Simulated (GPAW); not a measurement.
# Bands by layer and vacuum level of monolayer GeS, strain -3 %

Aim: the bands that angle-resolved photoemission would see on monolayer GeS, strain -3 %, and the vacuum level.

Calculated with GPAW 26.7.0; DFT, PBEsol, PAW datasets of GPAW, plane waves, scalar-relativistic.

**1. Starting point**

The cell holds 4 atoms: 2 Ge and 2 S. Its edges and angles: a = 3.537 Å, b = 4.170 Å, c = 17.681 Å, α = 90.0°, β = 90.0°, γ = 90.0°. It derives from GeS. How the cell was made: sheets cut from a layered crystal; 1 sheet; biaxial strain (%): -3. Regions: L1, 2 atoms (1 S and 1 Ge); L2, 2 atoms (1 Ge and 1 S). Vacuum lies along c.

Structure file:

```xyz
4
Lattice="3.5366 0.0000 0.0000 0.0000 4.1700 0.0000 0.0000 0.0000 17.6810" Properties=species:S:1:pos:R:3
Ge    2.6525    2.6175   10.1810
S     0.8842    4.1604    9.8834
S     2.6525    2.0754    7.7977
Ge    0.8842    0.5325    7.5000
```

**2. Relaxing the atoms**

Levels and vacuum steps follow bond lengths, so the atoms are relaxed first.

Contents of run.py:

```python
import json
import numpy as np
from ase import Atoms
from ase.parallel import paropen
from gpaw import GPAW, PW, FermiDirac, Mixer, MixerDif, setup_paths
from ase.constraints import FixAtoms
from ase.optimize import BFGS

setup_paths.insert(0, '.')
atoms = Atoms(['Ge', 'S', 'S', 'Ge'],
              cell=[[3.53662, 0.0, 0.0], [0.0, 4.17003, 0.0], [0.0, 0.0, 17.68104]],
              scaled_positions=[[0.75, 0.6277, 0.575817], [0.25, 0.9977, 0.558982], [0.75, 0.4977, 0.441018], [0.25, 0.1277, 0.424183]],
              pbc=(True, True, True))
params = dict(mode=PW(420),
              xc='PBEsol',
              kpts={'size': (6, 6, 1), 'gamma': True},
              occupations=FermiDirac(0.02),
              nbands=-8,
              maxiter=200,
              txt='gs.txt',
              mixer=Mixer(0.05, 8, 80))
atoms.calc = calc = GPAW(**params)
opt = BFGS(atoms, trajectory='relax.traj', logfile='relax.log')
done = opt.run(fmax=0.03, steps=45)
atoms.get_potential_energy()
ef = calc.get_fermi_level()
nk, ns = len(calc.get_ibz_k_points()), calc.get_number_of_spins()
out = dict(free=atoms.get_potential_energy(force_consistent=True), ef=ef, nel=calc.get_number_of_electrons(), cell=atoms.cell[:], frac=atoms.get_scaled_positions(wrap=False),
           eig=[[calc.get_eigenvalues(k, s) for k in range(nk)] for s in range(ns)], forces=atoms.get_forces(apply_constraint=False), done=bool(done))
out['v'] = calc.get_electrostatic_potential().mean(axis=(0, 1))
with paropen('out.json', 'w') as f:
    json.dump(out, f, default=lambda a: a.tolist())
```

The run is started by

```sh
$ gpaw-setup -f PBEsol Ge > setup.log
$ gpaw-setup -f PBEsol S > setup.log
$ OMP_NUM_THREADS=1 mpirun -n 2 gpaw python run.py > run.log
```

Numbers of over 12 decimals in the logs are rounded to 6 here.

Log:

```text
__  _  _
 | _ |_)|_||  |
 |__||  | ||/\| - 26.7.0

units:  Angstrom and eV
cores:  2
OpenMP: True

Versions:

Paths:
        _gpaw.cpython-312-x86_64-linux-gnu.so

Git-hashes:

OMP_NUM_THREADS: 1

Environment variables:
  GPAW_CPUPY:          False
  GPAW_DEBUG:          False
  GPAW_MPI_BACKEND:    cgpaw
  GPAW_MPI_OPTIONS:    None
  GPAW_NO_C_EXTENSION: False
  GPAW_NO_GPU_MPI:     False
  GPAW_TRACE:          False
  GPAW_USE_GPUS:       False

Input parameters:
  mode=PW(ecut=420.0),
  kpts=MonkhorstPack(size=(6, 6, 1), gamma=True),
  maxiter=200,
  mixer=Pulay(name='pulay', nmaxold=8, beta=0.05, weight=80, sigma=0.015, g_ss=None),
  nbands=-8,
  occupations=Occupations(name='fermi-dirac', width=0.02, fixmagmom=False),
  xc=XC(name='PBEsol')

Diagonalizing LCAO Hamiltonian
Converting LCAO to pw mode
    .--------.
   /|        |
  / |        |
 *  |        |
 |  |        |
 |  |        |
 |  |        |
 |  |        |
 |  |        |
 |  |        |
 |  | S   Ge |
 |  |        |
 |  |        |
 |  |        |
 |  |    S   |
 |  Ge       |
 |  |        |
 |  |        |
 |  |        |
 |  |        |
 |  |        |
 |  |        |
 |  .--------.
 | /        /
 |/        /
 *--------*

Atoms  # Å, Bohr magnetons
|   | symbol |        x |        y |         z |    initial magnetic moments |
|---|--------|----------|----------|-----------|-----------------------------|
| 0 |     Ge | 2.652465 | 2.617528 | 10.181043 | ( 0.0000,  0.0000,  0.0000) |
| 1 |      S | 0.884155 | 4.160439 |  9.883383 | ( 0.0000,  0.0000,  0.0000) |
| 2 |      S | 2.652465 | 2.075424 |  7.797657 | ( 0.0000,  0.0000,  0.0000) |
| 3 |     Ge | 0.884155 | 0.532513 |  7.499997 | ( 0.0000,  0.0000,  0.0000) |

Unit cell  # Å
| periodic |        x |        y |         z |   lengths |    angles |
|----------|----------|----------|-----------|-----------|-----------|
|      yes | 3.536620 | 0.000000 |  0.000000 |  3.536620 | 90.000000 |
|      yes | 0.000000 | 4.170030 |  0.000000 |  4.170030 | 90.000000 |
|      yes | 0.000000 | 0.000000 | 17.681040 | 17.681040 | 90.000000 |

Number of symmetries: 1
Symmetry operations  # r_c * U_cc + t_c -> r_c
|   | kind |            matrix            |
|---|------|------------------------------|
| 0 |  E   |  1, 0, 0,  0, 1, 0,  0, 0, 1 |

BZ-sampling:
  Number of BZ points: 36
  Number of IBZ points: 20

  Monkhorst-Pack size: [6, 6, 1]
  Monkhorst-Pack shift: [0.083333, 0.083333, 0.0]

K-points  # in reciprocal-cell coordinates
|     |                                coordinates |     weight |
|-----|--------------------------------------------|------------|
|   0 | (  0.00000000,   0.00000000,   0.00000000) | 0.02777778 |
|   1 | (  0.00000000,   0.16666667,   0.00000000) | 0.05555556 |
|   2 | (  0.00000000,   0.33333333,   0.00000000) | 0.05555556 |
|   3 | (  0.00000000,   0.50000000,   0.00000000) | 0.02777778 |
|   4 | (  0.16666667,  -0.33333333,   0.00000000) | 0.05555556 |
|   5 | (  0.16666667,  -0.16666667,   0.00000000) | 0.05555556 |
|   6 | (  0.16666667,   0.00000000,   0.00000000) | 0.05555556 |
|   7 | (  0.16666667,   0.16666667,   0.00000000) | 0.05555556 |
|   8 | (  0.16666667,   0.33333333,   0.00000000) | 0.05555556 |
|   9 | (  0.16666667,   0.50000000,   0.00000000) | 0.05555556 |
| ... |                                            |            |
|  19 | (  0.50000000,   0.50000000,   0.00000000) | 0.02777778 |

Plane wave coefficients: 5134
Cutoff: 420.0 eV

Spin-components: 1 (collinear spins)
Bands:           18
Projectors:      20
Spin-degeneracy: 2
Datatype:        complex128

  Storage: CPU
  Wave functions: 29_105_280 bytes (14_552_640 per core)
  Projectors: 37_190_080 bytes (18_595_040 per core)

Parallelization:
  kpt:    2
  domain: 1
  band:   1

Density:
  Valence electrons: 20.0
  Components: 1
  Grid points: [18 20 84]
  Charge: 0.0  # |e|

Potential:
  Grid points: [18 20 84]

species:
  Ge:
    name:    Germanium
    Z:       32.0
    valence: 4
    core:    28
    charge:  0.0  # [|e|]
    compensation charges:
      type: gauss
      rc: 0.32  # [Å]
      lmax: 2
    cutoffs:
      filter: 1.77  # [Å]
      core: 3.42  # [Å]
    projectors
    | kind |    occ | energy [eV] | rcut [Å] |
    |------|--------|-------------|----------|
    |   4s |  2.000 |     -11.738 |    1.005 |
    |   4p |  2.000 |      -3.898 |    1.005 |
    |    s |        |      15.473 |    1.005 |
    |    p |        |      23.314 |    1.005 |
    |    d |        |       0.000 |    1.005 |

    Using partial waves for Ge as LCAO basis

  S:
    name:    Sulfur
    Z:       16.0
    valence: 6
    core:    10
    charge:  0.0  # [|e|]
    compensation charges:
      type: gauss
      rc: 0.24  # [Å]
      lmax: 2
    cutoffs:
      filter: 1.77  # [Å]
      core: 1.66  # [Å]
    projectors
    | kind |    occ | energy [eV] | rcut [Å] |
    |------|--------|-------------|----------|
    |   3s |  2.000 |     -17.192 |    0.974 |
    |   3p |  4.000 |      -6.978 |    0.979 |
    |    s |        |      10.020 |    0.974 |
    |    p |        |      20.234 |    0.979 |
    |    d |        |       0.000 |    0.900 |

    Using partial waves for S as LCAO basis

Reference energy: -135791.918536  # eV

eigensolver:
  PPCG
  Converge bands: occupied
  niter=2

density mixing:
  Pulay-Mixer
  Linear mixing parameters: 0.05
  Old densities: 8
  Fourier metric: weight=80, sigma=0.015

occupation numbers:
  Fermi-Dirac:
    width: 0.0200  # eV

poisson solver:
  ecut: 3360.0  # eV

xc functional:
  name: PBEsol with 2 nearest neighbor stencil

Initialization done in: 2.885 s

convergence criteria:
- Maximum [total energy] change in last 3 cyles: 0.0005 eV / valence electron
- Maximum integral of absolute [dens]ity change: 0.0001 electrons / valence electron
- Maximum integral of absolute [eigenst]ate change: 4e-08 eV^2 / valence electron
maximum number of iterations: 200

SCF iterations
|iter     |     time |      energy | eigst |  dens |
|---------|----------|-------------|-------|-------|
|iter:   1|          |  -19.682994 | -0.18 |       |
|iter:   2|          |  -19.628726 | -1.69 | -1.00 |
|iter:   3|          |  -19.365809 | -2.05 | -1.04 |
|iter:   4|          |  -19.357693 | -3.12 | -1.32 |
|iter:   5|          |  -19.336015 | -2.81 | -1.39 |
|iter:   6|          |  -19.345540 | -3.07 | -1.96 |
|iter:   7|          |  -19.333248 | -3.22 | -1.89 |
|iter:   8|          |  -19.333277 | -4.79 | -2.52 |
|iter:   9|          |  -19.333326c| -4.89 | -2.51 |
|iter:  10|          |  -19.333050c| -4.68 | -2.66 |
|iter:  11|          |  -19.333055c| -6.18 | -3.27 |
[...]
External:          0.000000
  Xc:              -20.228512
  Entropy:          -0.000000
  Spinorbit:         0.000000
  ----------------------------
  Free energy:     -19.408581
  Extrapolated:    -19.408581

dipole moment: (0.000248, -18.127683, 0.001254)  # |e|*Ang

Fermi level: -0.901
Eigenvalues  # (at kpt = [0.000, 0.000, 0.000])
| band index |      eig [eV] | occ [0-2] |
|------------|---------------|-----------|
[...]
|        ... |               |           |
[...]
Gap: 1.260 eV
Transition (v -> c):
  (s=0, k=2, n=9, [0.00, 0.33, 0.00]) -> (s=0, k=12, n=10, [0.33, 0.00, 0.00])
Direct/indirect transitions are different
Direct gap: 1.769 eV
Transition at: (s=0, k=0, n=9, [0.00, 0.00, 0.00])

Forces  # eV/Ang
|        x |        y |        z |
|----------|----------|----------|
[...]
Force computation time: 0.164  # s
    .--------.
   /|        |
  / |        |
 *  |        |
[...]
|  |     Ge |
[...]
| S|        |
 |  |    S   |
 |  Ge       |
[...]
|  .--------.
 | /        /
 |/        /
 *--------*

Atoms  # Å, Bohr magnetons
|   | symbol |        x |        y |         z |    initial magnetic moments |
|---|--------|----------|----------|-----------|-----------------------------|
| 0 |     Ge | 2.652465 | 2.553730 | 10.078667 | ( 0.0000,  0.0000,  0.0000) |
| 1 |      S | 0.884155 | 4.226546 |  9.962123 | ( 0.0000,  0.0000,  0.0000) |
| 2 |      S | 2.652465 | 2.141540 |  7.718383 | ( 0.0000,  0.0000,  0.0000) |
| 3 |     Ge | 0.884155 | 0.468722 |  7.601835 | ( 0.0000,  0.0000,  0.0000) |

Unit cell  # Å
| periodic |        x |        y |         z |   lengths |    angles |
|----------|----------|----------|-----------|-----------|-----------|
|      yes | 3.536620 | 0.000000 |  0.000000 |  3.536620 | 90.000000 |
|      yes | 0.000000 | 4.170030 |  0.000000 |  4.170030 | 90.000000 |
|      yes | 0.000000 | 0.000000 | 17.681040 | 17.681040 | 90.000000 |

Initialization done in: 0.357 s

convergence criteria:
- Maximum [total energy] change in last 3 cyles: 0.0005 eV / valence electron
- Maximum integral of absolute [dens]ity change: 0.0001 electrons / valence electron
- Maximum integral of absolute [eigenst]ate change: 4e-08 eV^2 / valence electron
maximum number of iterations: 200

SCF iterations
|iter     |     time |      energy | eigst |  dens |
|---------|----------|-------------|-------|-------|
|iter:   1|          |  -19.414613c| -3.27 |       |
[...]
|iter:   8|          |  -19.410115c| -7.27 | -3.78 |
|iter:   9|          |  -19.410115c| -7.39 | -3.91 |
|iter:  10|          |  -19.410115c| -7.58c| -4.09c|

Converged in 10 steps
SCF loop duration: 13.466 s (1.347 s/step)
Energy contributions relative to reference atoms: (reference = -135791.918536)

Energy contributions:
  Kinetic:          30.490881
  Coulomb:         -29.901183
  Zero:              0.073851
  External:          0.000000
  Xc:              -20.073664
  Entropy:          -0.000000
  Spinorbit:         0.000000
  ----------------------------
  Free energy:     -19.410115
  Extrapolated:    -19.410115

dipole moment: (0.000248, -18.118476, 0.001264)  # |e|*Ang

Fermi level: -0.881
Eigenvalues  # (at kpt = [0.000, 0.000, 0.000])
| band index |      eig [eV] | occ [0-2] |
|------------|---------------|-----------|
[...]
|        ... |               |           |
[...]
Gap: 1.250 eV
Transition (v -> c):
  (s=0, k=2, n=9, [0.00, 0.33, 0.00]) -> (s=0, k=12, n=10, [0.33, 0.00, 0.00])
Direct/indirect transitions are different
Direct gap: 1.808 eV
Transition at: (s=0, k=0, n=9, [0.00, 0.00, 0.00])

Forces  # eV/Ang
|        x |        y |        z |
|----------|----------|----------|
|  0.00000 | -0.04348 |  0.02481 |  # Ge   0
| -0.00000 |  0.04223 |  0.00757 |  # S    1
|  0.00000 |  0.04212 | -0.00764 |  # S    2
| -0.00000 | -0.04348 | -0.02496 |  # Ge   3

Force computation time: 0.181  # s
    .--------.
   /|        |
  / |        |
 *  |        |
[...]
|  |        |
 |  |     Ge |
 |  |        |
 | S|        |
 |  |    S   |
 |  Ge       |
 |  |        |
 |  |        |
 |  |        |
 |  |        |
 |  |        |
 |  |        |
 |  .--------.
 | /        /
 |/        /
 *--------*

Atoms  # Å, Bohr magnetons
|   | symbol |        x |        y |         z |    initial magnetic moments |
|---|--------|----------|----------|-----------|-----------------------------|
| 0 |     Ge | 2.652465 | 2.550419 | 10.080327 | ( 0.0000,  0.0000,  0.0000) |
| 1 |      S | 0.884155 | 4.229765 |  9.963711 | ( 0.0000,  0.0000,  0.0000) |
| 2 |      S | 2.652465 | 2.144758 |  7.716796 | ( 0.0000,  0.0000,  0.0000) |
| 3 |     Ge | 0.884155 | 0.465409 |  7.600169 | ( 0.0000,  0.0000,  0.0000) |

Unit cell  # Å
| periodic |        x |        y |         z |   lengths |    angles |
|----------|----------|----------|-----------|-----------|-----------|
|      yes | 3.536620 | 0.000000 |  0.000000 |  3.536620 | 90.000000 |
|      yes | 0.000000 | 4.170030 |  0.000000 |  4.170030 | 90.000000 |
|      yes | 0.000000 | 0.000000 | 17.681040 | 17.681040 | 90.000000 |

Initialization done in: 0.403 s

convergence criteria:
- Maximum [total energy] change in last 3 cyles: 0.0005 eV / valence electron
- Maximum integral of absolute [dens]ity change: 0.0001 electrons / valence electron
- Maximum integral of absolute [eigenst]ate change: 4e-08 eV^2 / valence electron
maximum number of iterations: 200

SCF iterations
|iter     |     time |      energy | eigst |  dens |
|---------|----------|-------------|-------|-------|
|iter:   1|          |  -19.411473c| -4.00 |       |
|iter:   2|          |  -19.411254c| -5.64 | -2.65 |
|iter:   3|          |  -19.410614c| -4.44 | -2.72 |
|iter:   4|          |  -19.410598c| -6.22 | -3.17 |
|iter:   5|          |  -19.410510c| -5.57 | -3.27 |
|iter:   6|          |  -19.410509c| -7.04 | -3.58 |
|iter:   7|          |  -19.410505c| -6.75 | -3.63 |
|iter:   8|          |  -19.410505c| -7.58c| -4.07c|

Converged in 8 steps
SCF loop duration: 10.526 s (1.316 s/step)
Energy contributions relative to reference atoms: (reference = -135791.918536)

Energy contributions:
  Kinetic:          30.026298
  Coulomb:         -29.520258
  Zero:              0.074407
  External:          0.000000
  Xc:              -19.990952
  Entropy:          -0.000000
  Spinorbit:         0.000000
  ----------------------------
  Free energy:     -19.410505
  Extrapolated:    -19.410505

dipole moment: (0.000517, -18.108722, 0.002668)  # |e|*Ang

Fermi level: -0.881
Eigenvalues  # (at kpt = [0.000, 0.000, 0.000])
| band index |      eig [eV] | occ [0-2] |
|------------|---------------|-----------|
[...]
|        ... |               |           |
[...]
|         10 |         0.012 |     0.000 |
|         11 |         1.517 |     0.000 |
|         12 |         2.589 |     0.000 |
|         13 |         2.714 |     0.000 |
|         14 |         3.471 |     0.000 |
|         15 |         3.510 |     0.000 |
|         16 |         3.664 |     0.000 |
|         17 |         4.883 |     0.000 |

Gap: 1.238 eV
Transition (v -> c):
  (s=0, k=2, n=9, [0.00, 0.33, 0.00]) -> (s=0, k=12, n=10, [0.33, 0.00, 0.00])
Direct/indirect transitions are different
Direct gap: 1.808 eV
Transition at: (s=0, k=0, n=9, [0.00, 0.00, 0.00])

Forces  # eV/Ang
|        x |        y |        z |
|----------|----------|----------|
| -0.00000 | -0.01112 | -0.00016 |  # Ge   0
| -0.00000 |  0.01823 |  0.00216 |  # S    1
|  0.00000 |  0.01813 | -0.00378 |  # S    2
| -0.00000 | -0.01099 | -0.00120 |  # Ge   3

Force computation time: 0.168  # s

timing:  # [seconds]
  Total:  162.715  # ━━━━━━━━━━━━━━━━━━━━━━━━━━━━━━━━━━━━━━━━━━━━━━━━━━━━━━━━
  Init:     2.443  # ━
  SCF:    152.997  # ━━━━━━━━━━━━━━━━━━━━━━━━━━━━━━━━━━━━━━━━━━━━━━━━━━━━╸
  Forces:   2.191  # ━
  Move:     4.246  # ━╸

Max RSS: 230.559  # MiB
```

It took 2.7 min on 2 MPI ranks of Intel Xeon at 2.80GHz (Skylake/Cascade Lake), shared host.

The steps of the relaxation:

```csv
step,energy less that of the first step (eV),largest force (eV/Å)
1,0.0000,0.5962
2,-0.0181,0.4839
3,-0.0578,0.1466
4,-0.0594,0.1238
5,-0.0602,0.1138
6,-0.0618,0.1007
7,-0.0650,0.1823
8,-0.0674,0.1954
9,-0.0707,0.1780
10,-0.0733,0.1473
11,-0.0755,0.1090
12,-0.0771,0.0501
13,-0.0774,0.0185
```

The atoms that moved most (Å):

```csv
atom,dx,dy,dz,length
Ge1,0.000,-0.067,-0.101,0.121
Ge4,0.000,-0.067,0.100,0.121
S3,0.000,0.069,-0.081,0.107
S2,0.000,0.069,0.080,0.106
```

Final coordinates:

```xyz
4
Lattice="3.5366 0.0000 0.0000 0.0000 4.1700 0.0000 0.0000 0.0000 17.6810" Properties=species:S:1:pos:R:3
Ge    2.6525    2.5504   10.0803
S     0.8842    4.2298    9.9637
S     2.6525    2.1448    7.7168
Ge    0.8842    0.4654    7.6002
```

A gap read on the k-mesh alone can miss the band edges.

This step gave:

```yaml
free_energy: -19.41 eV
fermi_energy: -0.8807 eV
gap_on_the_k_mesh: 1.238 eV
ionisation_potential_upper_face: 4.598 eV
upper_vacuum_level_less_the_lowest_empty_level_kohn_sham_affinity: 3.360 eV
ionisation_potential_lower_face: 4.598 eV
```

The relaxation ends 19 meV an atom lower, with a reported largest force of 0.019 eV/Å.

(Part 1 of 2 ends here.)

[Logs are printed without paths, hosts, clocks, repeated set-up lines and the standing remarks that a program may print on its own settings, such as how far it seeks lower states.]

[Hosts, paths, dates, database ids (printed as entryN), source tags and the programs' standing remarks are cut or masked in the printed files.]

[Maps of the electrostatic potential energy from the unnamed code leave out the sawtooth potential of an applied field or a dipole correction, so their vacuum need not be flat; work functions include it.]
